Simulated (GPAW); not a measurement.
# Energy-loss spectra of BeSe at finite momentum

What would EELS show for BeSe at finite q? The cell comes from an older database entry, whose edges can differ from later determinations, mostly by under a per cent.

Program: GPAW 26.7.0. Level of theory: DFT, PBE, plane-wave PAW (GPAW data sets), scalar-relativistic, linear-response TDDFT with the ALDA kernel, finite momentum transfer. Results are calculated unless marked as measured.

The database entry behind the starting cell differs from later determinations by our own check (about 1.3 % short), so it need not match the best structure at ambient conditions.

## (1) Set-up

Symmetry: F-43m, No. 216, cubic system. The conventional cell has a = 5.070 Å, b = 5.070 Å, c = 5.070 Å, α = 90.00°, β = 90.00°, γ = 90.00°. Nearest to Se lie 4 Be at 2.20 Å. Nearest to Be lie 4 Se at 2.20 Å. Farther neighbours and most contacts between anions are not listed.

As a file:

```
Se Be
1.0
     0.00000    2.53500    2.53500
     2.53500    0.00000    2.53500
     2.53500    2.53500    0.00000
Se Be
1 1
Direct
  0.75000 0.75000 0.75000
  0.00000 0.00000 0.00000
```

## (2) Ground state

The self-consistent density comes first; it also tells whether there is a gap, which decides the occupations and the need for a Drude term.

This step: DFT, PBE, plane-wave PAW (GPAW data sets), scalar-relativistic, ground state (GPAW 26.7.0).

gs.py

```python
from ase import Atoms
from ase.dft.bandgap import bandgap
from gpaw import GPAW, PW, FermiDirac

atoms = Atoms(['Se', 'Be'],
              cell=[[0.00000000, 2.53500000, 2.53500000],
                    [2.53500000, 0.00000000, 2.53500000],
                    [2.53500000, 2.53500000, 0.00000000]],
              scaled_positions=[[0.75000000, 0.75000000, 0.75000000],
                                [0.00000000, 0.00000000, 0.00000000]],
              pbc=[True, True, True])
atoms.calc = GPAW(mode=PW(400), xc='PBE', kpts={'size': (8, 8, 8), 'gamma': True},
                  occupations=FermiDirac(0.05), maxiter=150, txt='gs.txt')
print('energy (eV)', atoms.get_potential_energy())
print('Fermi level (eV)', atoms.calc.get_fermi_level())
print('valence electrons', atoms.calc.get_number_of_electrons())
print('gap (eV)', bandgap(atoms.calc, output=None)[0])
print('direct gap (eV)', bandgap(atoms.calc, direct=True, output=None)[0])
atoms.calc.write('gs.gpw')
```

Launch:

```console
> OMP_NUM_THREADS=1 python gs.py
```

Numbers of over 12 decimals in the logs are rounded to 6 here.

What it wrote:

```text
__  _  _
 | _ |_)|_||  |
 |__||  | ||/\| - 26.7.0

Versions:
  Python: 3.12.14
  ASE:    3.29.0
  Numpy:  2.5.5
  Scipy:  1.18.1
  Libxc:  7.0.0

Input parameters:
  mode=PW(ecut=400.0),
  kpts=MonkhorstPack(size=(8, 8, 8), gamma=True),
  maxiter=150,
  occupations=Occupations(name='fermi-dirac', width=0.05, fixmagmom=False),
  xc=XC(name='PBE')

Diagonalizing LCAO Hamiltonian
Converting LCAO to pw mode

[...]
|          6 |        10.407 |     0.000 |
|          7 |        10.407 |     0.000 |

Gap: 2.528 eV
Transition (v -> c):
  (s=0, k=0, n=3, [0.00, 0.00, 0.00]) -> (s=0, k=24, n=4, [0.50, 0.50, 0.00])
Direct/indirect transitions are different
Direct gap: 4.705 eV
Transition at: (s=0, k=0, n=3, [0.00, 0.00, 0.00])

--- standard output ---
energy (eV) -8.735989
Fermi level (eV) 6.701969
valence electrons 8.0
gap (eV) 2.528309
direct gap (eV) 4.704882
[key lines of the parts left out:]
Converged in 8 steps
Free energy:      -8.735989
dipole moment: (-1.226169, -1.226169, -1.226169)  # |e|*Ang
```

It took 9 s on 1 thread of Intel Xeon Platinum 8488C (Sapphire Rapids), shared host; peak memory 0.12 GiB.

Numbers from this step:

```
energy                 : -8.736 eV
Fermi energy           : 6.702 eV
gap on the k-mesh      : 2.528 eV
direct gap on the mesh : 4.705 eV
electrons              : 8
```

There is a gap, 2.53 eV on this mesh (points off the mesh can give less).

## (3) Bands for the response

At the fixed density, many empty bands are solved on the mesh of the response, since the spectrum sums over them.

This step: DFT, PBE, plane-wave PAW (GPAW data sets), scalar-relativistic, bands at fixed density (GPAW 26.7.0).

nscf.py

```python
from ase.dft.bandgap import bandgap
from gpaw import GPAW, FermiDirac

calc = GPAW('gs.gpw').fixed_density(kpts={'size': (16, 16, 16), 'gamma': True}, nbands=28, convergence={'bands': 22},
                                    occupations=FermiDirac(0.001), txt='nscf.txt')
print('gap (eV)', bandgap(calc, output=None)[0])
print('direct gap (eV)', bandgap(calc, direct=True, output=None)[0])
print('top band over the Fermi level (eV)', min(calc.get_eigenvalues(kpt=k)[21] for k in range(len(calc.get_ibz_k_points()))) - calc.get_fermi_level())
calc.write('full.gpw', mode='all')
```

Launch:

```console
> OMP_NUM_THREADS=1 python nscf.py
```

What it wrote:

```text
Diagonalizing LCAO Hamiltonian
Converting LCAO to pw mode
convergence criteria:
- Maximum integral of absolute [eigenst]ate change: 4e-08 eV^2 / valence electron
maximum number of iterations: 150

SCF iterations
|iter     |      energy | eigst |  dens |
|iter:   1||             | +3.22 |       |
|iter:   2||             | +1.55 |       |
|iter:   3||             | -0.67 |       |
|iter:   4||             | -2.21 |       |
|iter:   5||             | -3.87 |       |
|iter:   6||             | -5.14 |       |
|iter:   7||             | -6.59 |       |
|iter:   8||             | -7.41c|       |
SCF steps: 8
  __  _  _
 | _ |_)|_||  |
 |__||  | ||/\| - 26.7.0

Versions:
  Python: 3.12.14
  ASE:    3.29.0
  Numpy:  2.5.5
  Scipy:  1.18.1
  Libxc:  7.0.0

Input parameters:
  mode=PW(ecut=400.0),
  convergence={'bands': 22},
  gpts=array([18, 18, 18]),
  kpts=MonkhorstPack(size=(16, 16, 16), gamma=True),
  maxiter=150,
  nbands=28,
  occupations=Occupations(name='fermi-dirac', width=0.001, fixmagmom=False),
  parallel={},
  xc=XC(name='PBE')

--- standard output ---
gap (eV) 2.528309
direct gap (eV) 4.704882
top band over the Fermi level (eV) 27.263437
```

Run time: 64 s. Hardware: 1 thread; peak memory 0.18 GiB.

## (4) Loss with ALDA

ALDA on top of RPA lets exchange and correlation respond too.

This step: DFT, PBE, plane-wave PAW (GPAW data sets), scalar-relativistic, linear-response TDDFT with the ALDA kernel, finite momentum transfer (GPAW 26.7.0).

eels.py

```python
import numpy as np
from gpaw.response.df import DielectricFunction

df = DielectricFunction('full.gpw', frequencies={'type': 'nonlinear', 'domega0': 0.03, 'omega2': 8},
                        ecut=50,
                        eta=0.05,
                        nbands=22,
                        txt='df.txt')
for i, q_c in enumerate([[0.0000000000, 0.2500000000, 0.0000000000], [0.0000000000, 0.5000000000, 0.0000000000]]):
    df.get_eels_spectrum(xc='ALDA', q_c=np.array(q_c), filename=f'eels_{i}.csv')
```

Launch:

```console
> OMP_NUM_THREADS=1 python eels.py
```

What it wrote:

```text
Using integrator: PointIntegrator
NonLinearFrequencyDescriptor(from 0.000 to 49.084 eV, 463 points)
Nonperiodic BCs:  [False False False]
Using integrator: PointIntegrator
NonLinearFrequencyDescriptor(from 0.000 to 49.084 eV, 463 points)
Nonperiodic BCs:  [False False False]

Calculating chi0 body with:
    Ground state adapter containing:
    Number of spins: 1
    Number of kpoints: 4096
    Number of irreducible kpoints: 145
    Number of completely occupied states: 4
    Number of partially occupied states: 4

    Linear response parametrization:
    q_c: [0.0, 0.25, 0.0]
    Number of frequency points: 463
    Planewave cutoff: 50.0
    Number of bands: 22
    Number of planewaves: 24
    Broadening (eta): 0.05

Integrating chi0 body.

Symmetries of q_c:
    Direct symmetries (Uq -> q): 6
    Indirect symmetries (TUq -> q): 0
In total 6 allowed symmetries.

816 groups of equivalent kpoints. 80.078125% reduction.

Integral kind: spectral function
```

It took 53 s on 1 thread; peak memory 0.31 GiB.

Numbers from this step:

- centre of weight of the strongest loss peak in the window: 20.99 eV

The loss function −Im 1/ε(q,E) has structure finer than the step of the table below, so its rows give means over 1 eV, whole bins alone (the curve runs from 0 to 27.1 eV). Peaks (eV: height): q = 0.54 Å⁻¹ 21.6: 2.94; q = 1.07 Å⁻¹ 21.5: 1.87.

The momentum lies along (0.58, -0.58, 0.58); shown as far as the bands summed reach, 27 eV. Loss function −Im 1/ε(q,E) against energy loss; means over each step:

| energy loss (eV) | q = 0.54 Å⁻¹ | q = 1.07 Å⁻¹ |
| --- | --- | --- |
| 1 | 2.6e-4 | 2.0e-4 |
| 2 | 5.5e-4 | 4.1e-4 |
| 3 | 9.2e-4 | 6.9e-4 |
| 4 | 0.00354 | 0.00264 |
| 5 | 0.0115 | 0.00750 |
| 6 | 0.0275 | 0.0157 |
| 7 | 0.0462 | 0.0396 |
| 8 | 0.0735 | 0.0519 |
| 9 | 0.121 | 0.0986 |
| 10 | 0.164 | 0.166 |
| 11 | 0.241 | 0.192 |
| 12 | 0.351 | 0.258 |
| 13 | 0.439 | 0.386 |
| 14 | 0.552 | 0.459 |
| 15 | 0.719 | 0.467 |
| 16 | 0.868 | 0.499 |
| 17 | 1.15 | 0.514 |
| 18 | 1.47 | 0.694 |
| 19 | 1.88 | 1.08 |
| 20 | 2.25 | 1.36 |
| 21 | 2.76 | 1.68 |
| 22 | 2.54 | 1.69 |
| 23 | 1.78 | 1.44 |
| 24 | 1.39 | 1.38 |
| 25 | 1.04 | 1.30 |
| 26 | 0.812 | 1.28 |

## (5) Loss at finite momentum

At finite momentum transfer the loss function −Im 1/ε shows plasmons and single-particle transitions.

This step: DFT, PBE, plane-wave PAW (GPAW data sets), scalar-relativistic, RPA, finite momentum transfer (GPAW 26.7.0).

eels.py

```python
import numpy as np
from gpaw.response.df import DielectricFunction

df = DielectricFunction('full.gpw', frequencies={'type': 'nonlinear', 'domega0': 0.03, 'omega2': 8},
                        ecut=50,
                        eta=0.05,
                        nbands=22,
                        txt='df.txt')
for i, q_c in enumerate([[0.0625000000, 0.0625000000, 0.0000000000], [0.1875000000, 0.1875000000, 0.0000000000], [0.3125000000, 0.3125000000, 0.0000000000], [0.5000000000, 0.5000000000, 0.0000000000], [0.7500000000, 0.7500000000, 0.0000000000], [1.0000000000, 1.0000000000, 0.0000000000]]):
    df.get_eels_spectrum(xc='RPA', q_c=np.array(q_c), filename=f'eels_{i}.csv')
```

Launch:

```console
> OMP_NUM_THREADS=1 python eels.py
```

What it wrote:

```text
Using integrator: PointIntegrator
NonLinearFrequencyDescriptor(from 0.000 to 49.084 eV, 463 points)
Nonperiodic BCs:  [False False False]
Using integrator: PointIntegrator
NonLinearFrequencyDescriptor(from 0.000 to 49.084 eV, 463 points)
Nonperiodic BCs:  [False False False]

Calculating chi0 body with:
    Ground state adapter containing:
    Number of spins: 1
    Number of kpoints: 4096
    Number of irreducible kpoints: 145
    Number of completely occupied states: 4
    Number of partially occupied states: 4

    Linear response parametrization:
    q_c: [0.0625, 0.0625, 0.0]
    Number of frequency points: 463
    Planewave cutoff: 50.0
    Number of bands: 22
    Number of planewaves: 27
    Broadening (eta): 0.05

Integrating chi0 body.

Symmetries of q_c:
    Direct symmetries (Uq -> q): 4
    Indirect symmetries (TUq -> q): 4
In total 8 allowed symmetries.

648 groups of equivalent kpoints. 84.1796875% reduction.

Integral kind: spectral function
```

Run time: 1.9 min. Hardware: 1 thread; peak memory 0.19 GiB.

The loss function −Im 1/ε(q,E) has structure finer than the step of the table below, so its rows give means over 2 eV, whole bins alone (the curve runs from 0 to 27.1 eV). Peaks (eV: height): q = 0.15 Å⁻¹ 18.5: 2.47, 21.9: 3.22; q = 0.46 Å⁻¹ 21.9: 2.54; q = 0.77 Å⁻¹ 16.7: 1.25, 22.3: 2.16; q = 1.24 Å⁻¹ 19.7: 0.972, 21.6: 1.17, 22.4: 1.25, 25.4: 1.41; q = 1.86 Å⁻¹ 26.3: 0.743.

The momentum lies along (0.00, 0.00, 1.00); shown as far as the bands summed reach, 27 eV. Table of loss function −Im 1/ε(q,E) by energy loss; means over each step:

| energy loss (eV) | q = 0.15 Å⁻¹ | q = 0.46 Å⁻¹ | q = 0.77 Å⁻¹ | q = 1.24 Å⁻¹ | q = 1.86 Å⁻¹ |
| --- | --- | --- | --- | --- | --- |
| 2 | 6.5e-4 | 6.0e-4 | 5.5e-4 | 6.7e-4 | 3.3e-4 |
| 4 | 0.00266 | 0.00236 | 0.00363 | 0.00497 | 0.00251 |
| 6 | 0.0452 | 0.0369 | 0.0284 | 0.0279 | 0.0415 |
| 8 | 0.118 | 0.104 | 0.101 | 0.112 | 0.106 |
| 10 | 0.212 | 0.186 | 0.162 | 0.150 | 0.172 |
| 12 | 0.373 | 0.369 | 0.315 | 0.239 | 0.178 |
| 14 | 0.620 | 0.673 | 0.642 | 0.403 | 0.183 |
| 16 | 1.17 | 1.12 | 0.972 | 0.509 | 0.252 |
| 18 | 1.95 | 1.41 | 1.000 | 0.652 | 0.291 |
| 20 | 2.40 | 2.14 | 1.42 | 0.890 | 0.376 |
| 22 | 2.36 | 2.28 | 1.96 | 1.09 | 0.491 |
| 24 | 1.07 | 1.32 | 1.61 | 1.13 | 0.526 |
| 26 | 0.602 | 0.793 | 1.15 | 1.26 | 0.638 |

## (6) Summary of results

```yaml
centre_of_weight_of_the_strongest_loss_peak_in_the_window: 21.0 eV
```

In words: At q = 0.54 Å⁻¹ the loss function has distinct maxima near 19.3 eV, 21.0 eV and 21.6 eV. Heights and fine structure depend on the k-mesh and the broadening typed. The window ends at 27 eV, and stronger loss can lie above it. Excitons are missing, and the PBE gap sets the onset of loss too low as a rule. Besides steps told in other documents, this task had 1 run with a known fault of program or setting; those not told in a step above aren't shown.

[Machine, clock and banner lines and Python warnings are left out of the logs.]

[Logs are printed without paths, hosts, clocks, repeated set-up lines and the standing remarks that a program may print on its own settings, such as how far it seeks lower states.]

[Hosts, paths, dates, database ids (printed as entryN), source tags and the programs' standing remarks are cut or masked in the printed files.]
